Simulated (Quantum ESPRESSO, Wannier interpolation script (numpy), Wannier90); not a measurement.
# Strain and the Hall conductivities of Hf, part 2 of 2

Aim: follow the Hall conductivities of Hf as the cell is strained.

Quantum ESPRESSO and Wannier90; PBE, plane waves, spinors with spin–orbit coupling; Wannier interpolation.

So far. Step 6 (Interpolation on dense meshes): On the meshes from coarse to fine the spin Hall component z:xy at 300 K reads -374, -375 and -374 (hbar/e) S/cm. The last step changes it by under 1 %, so at the Fermi energy the sum has settled for this model. Step 7 (SCF on spinors, Quantum ESPRESSO): The run, held to time reversal, converged; its Fermi energy lies at 14.66 eV on this program's zero.

### Step 9. Sums over the zone

Level of this step: Wannier interpolation of PBE plane-wave DFT on spinors with spin-orbit coupling, PseudoDojo norm-conserving fully relativistic potentials; rigid bands, intrinsic parts (Wannier interpolation script (numpy)).

The same sums are made on Wannier90's model.

berry.in reads:

```
seed = w
model = wannier90
reduce_mesh = true
fermi_energy = 14.66328
temperature = 300
threads = 4
electrons = 8
meshes = 30 30 18  60 60 36  90 90 54
outer_window = 7.05 49.48
frozen_window = 7.05 17.66
l_leaves_out = 2 5  # p shells of the metals
broadening = 0.1
```

Command:

```sh
python berry.py berry.in
```

Log:

```text
Wannier interpolation of Berry-phase quantities

 bands 74, functions 36, k-points 75 (5 5 3), neighbours 8
 states in the outer window: 68 to 72; frozen: 14 to 20
 subspace: Omega_I = 39.8123 A^2 [...]; least singular value of the projections 3.06e-02; [...]; share on the trial orbitals 0.9558
 total spread 67.8383 A^2
   n      centre (A)                     spread (A^2)
   1    0.0000    1.8837    1.2139     2.3370
   2    0.0000    1.8837    1.2139     2.3370
   3    0.0000    1.8837    1.2139     2.7311
   4    0.0000    1.8837    1.2139     2.7311
   5    0.0000    1.9092    1.2139     2.5639
   6    0.0000    1.9092    1.2139     2.5639
[...]
sums are averaged over 48 operations of the point group (24 with time reversal)
 Fermi level of the model for 8 electrons at 300 K: 14.6364 eV (-27 meV from the typed one)
 model ready after 5 s

 anomalous Hall conductivity at the Fermi level (S/cm)
   mesh            T = 0: yz          zx          xy    |  T: yz          zx          xy       seconds   points summed
   30   30   18          0.0         0.0         0.0  |         0.0         0.0         0.0      10.0     16200
   60   60   36          0.0         0.0         0.0  |         0.0         0.0         0.0       6.4      9975
   90   90   54          0.0         0.0         0.0  |         0.0         0.0         0.0      17.0     27750
 mesh 30 30 18: spin Hall z:xy x:yz y:zx    -503.2     -31.4     118.5; orbital    3067.7    5087.8    5049.5; Nernst   0.000   0.000   0.000
 mesh 60 60 36: spin Hall z:xy x:yz y:zx    -513.6     -34.9     119.7; orbital    3065.2    5091.0    5048.5; Nernst   0.000   0.000   0.000
 mesh 90 90 54: spin Hall z:xy x:yz y:zx    -512.2     -29.8     119.9; orbital    3065.5    5090.9    5047.8; Nernst   0.000   0.000   0.000
 largest part removed by the averaging on the shifted mesh 30 30 18 (noise of model and mesh): ahc 0, shc 10, ohc 4

 at the Fermi level, T = 300 K: states below 8.000, density of states 1.427 /eV a cell
[...]
plasma energies xx yy zz (eV):    4.202    4.202    3.735
[...]
spin Hall conductivity ((hbar/e) S/cm); rows current, columns field
   x         0.0        0.0        0.0
             0.0        0.0      -29.8
             0.0     -119.9        0.0
   y         0.0        0.0       29.8
             0.0        0.0        0.0
           119.9        0.0        0.0
   z         0.0     -512.2        0.0
           512.2        0.0        0.0
             0.0        0.0        0.0
 orbital (atom-centred) Hall conductivity ((hbar/e) S/cm); rows current, columns field
   x         0.0        0.0        0.0
             0.0        0.0     5090.9
             0.0    -5047.8        0.0
   y         0.0        0.0    -5090.9
             0.0        0.0        0.0
          5047.8        0.0        0.0
   z         0.0     3065.5        0.0
         -3065.5        0.0        0.0
             0.0        0.0        0.0
[...]
done after 39 s
```

Elapsed: 39 s, on 4 threads of Arm Neoverse V2, shared host; peak memory 0.43 GiB; 2.5 min of CPU time.

Counting electrons on the dense mesh moves the Fermi energy by -27 meV from the typed one; the mesh and smearing of the self-consistent run and the miss of the model all enter. All sums of the script use the moved value.

The model follows the run's bands within 1.5 eV of the Fermi energy to 38 meV r.m.s. and 150 meV at worst, inside the 50 and 400 meV that were set as limits.

On the meshes from coarse to fine the spin Hall component z:xy at 300 K reads -503, -514 and -512 (hbar/e) S/cm. The last step changes it by under 1 %, so at the Fermi energy the sum has settled for this model.

### Step 10. The other members

The remaining members follow the same steps, on meshes that follow the cell. Their meshes and the values on the three meshes of the zone sum are listed; a run whose values don't stand shows the reason.

| run | SCF mesh | Wannier mesh | finest sum | spin Hall value on the three meshes |
| --- | --- | --- | --- | --- |
| axial strain -0.020 | 8×8×4 | 5×5×3 | 90×90×54 | -434, -440, -442 |
| axial strain +0.020 | 8×8×4 | 5×5×3 | 90×90×54 | -370, -369, -370 |
| axial strain +0.040 | 8×8×4 | 5×5×3 | 90×90×54 | -393, -392, -393 |

### Step 11. Trends

| run | spin Hall conductivity ((hbar/e) S/cm) | miss along the path near the Fermi energy, r.m.s. (eV) |
| --- | --- | --- |
| unstrained | -374 | 0.0281 |
| axial strain -0.040 | -512 | 0.0378 |
| axial strain -0.020 | -442 | 0.0271 |
| axial strain +0.020 | -370 | 0.0384 |
| axial strain +0.040 | -393 | 0.0393 |

The runs together, line z:xy. Spin Hall conductivity, z:xy against shift of the Fermi energy, zero at the neutral filling; values in (hbar/e) S/cm:

| shift of the Fermi energy (eV) | unstrained | axial strain -0.040 | axial strain -0.020 | axial strain +0.020 | axial strain +0.040 |
| --- | --- | --- | --- | --- | --- |
| -1.50 | 856 | 996 | 1136 | 839 | 640 |
| -1.40 | 1256 | 836 | 1071 | 1059 | 988 |
| -1.25 | 910 | 509 | 679 | 1253 | 1479 |
| -1.15 | 664 | 372 | 516 | 878 | 1181 |
| -1.00 | 519 | 264 | 401 | 650 | 810 |
| -0.90 | 521 | 245 | 382 | 650 | 758 |
| -0.80 | 436 | 153 | 294 | 561 | 670 |
| -0.65 | 50.6 | -108 | -24.2 | 121 | 190 |
| -0.55 | -28.1 | -139 | -78.9 | 8.7 | 40.3 |
| -0.40 | -89.7 | -145 | -112 | -80.6 | -65.2 |
| -0.30 | -360 | -370 | -380 | -343 | -308 |
| -0.20 | -517 | -573 | -556 | -505 | -491 |
| -0.05 | -467 | -571 | -520 | -476 | -507 |
| 0.00 | -374 | -512 | -442 | -370 | -393 |
| 0.05 | -255 | -435 | -338 | -228 | -229 |
| 0.20 | 161 | -35.2 | 92.4 | 184 | 173 |
| 0.30 | 310 | 173 | 262 | 269 | 175 |
| 0.40 | 235 | 108 | 224 | 146 | -12.5 |
| 0.55 | 10.9 | -307 | -44.6 | -119 | -153 |
| 0.65 | -153 | -542 | -289 | -230 | -184 |
| 0.80 | -624 | -687 | -774 | -392 | -212 |
| 0.90 | -1040 | -672 | -960 | -571 | -295 |
| 1.00 | -1076 | -604 | -902 | -803 | -490 |
| 1.15 | -1090 | -686 | -898 | -1045 | -891 |
| 1.25 | -1132 | -745 | -1007 | -1137 | -1060 |
| 1.40 | -1010 | -692 | -963 | -1115 | -1260 |
| 1.50 | -812 | -778 | -731 | -959 | -1240 |

The three components z:xy, x:yz and y:zx, in (ħ/e) S/cm:

| run | z:xy | x:yz | y:zx |
| --- | --- | --- | --- |
| unstrained | -374 | -77 | 126 |
| axial strain -0.040 | -512 | -30 | 120 |
| axial strain -0.020 | -442 | -52 | 129 |
| axial strain +0.020 | -370 | -103 | 111 |
| axial strain +0.040 | -393 | -136 | 66 |

### Step 12. A fit, tried on a run left out

If no state crosses the Fermi energy abruptly, the value should move smoothly with the strain ε, and a parabola σ = c0 + c1 ε + c2 ε² should hold the slope and its change. Runs flagged as in doubt, or whose last mesh step exceeds 10 %, are not used. The run “unstrained” is left out of the fit.

| ε | computed ((hbar/e) S/cm) | fit | residual |
| --- | --- | --- | --- |
| -0.040 | -512 | -514 | 2 |
| -0.020 | -442 | -437 | -5 |
| 0.020 | -370 | -375 | 5 |
| 0.040 | -393 | -390 | -2 |

Least squares gives c0 = -390.5, c1 = 1550 and c2 = -38750 (hbar/e) S/cm, with an r.m.s. residual of 4.0. At ε = 0.000 the fit gives (-390.5) + (1550) × (0.000) + (-38750) × (0.000)² = -390, and the run left out has -374.

### Step 13. What came out

```
spin Hall conductivity z:xy, unstrained          : -374 (hbar/e) S/cm
spin Hall conductivity z:xy, axial strain -0.040 : -512 (hbar/e) S/cm
spin Hall conductivity z:xy, axial strain -0.020 : -442 (hbar/e) S/cm
spin Hall conductivity z:xy, axial strain +0.020 : -370 (hbar/e) S/cm
spin Hall conductivity z:xy, axial strain +0.040 : -393 (hbar/e) S/cm
```

What this shows: The component that moves most, z:xy, spans -512 to -370 (ħ/e) S/cm over the 5 runs whose values stand. Atoms moved with the cell and were not relaxed. The fit misses the run left out by 16 (hbar/e) S/cm, against a spread of 142 over the series. All runs share the errors of the recipe, which such a test can't show. Axial strain changes the main axis by the stated share at fixed volume. Only the intrinsic part is computed; wherever there are carriers, scattering adds side-jump and skew parts of either sign.

[Logs and program files are shortened in this print: banners, set-up blocks, solver, clock and traceback lines can be left out without a mark of their own.]

[Logs are printed without paths, hosts, clocks, repeated set-up lines and the standing remarks that a program may print on its own settings, such as how far it seeks lower states.]

[Hosts, paths, dates, database ids (printed as entryN), source tags and the programs' standing remarks are cut or masked in the printed files.]

[Where a cell is said to come from a database of computed structures, the database is the Materials Project.]

[Lattice constants of own cells that a recipe calls measured were typed without a cited source.]

[This study's Quantum ESPRESSO runs used version 7.5.]
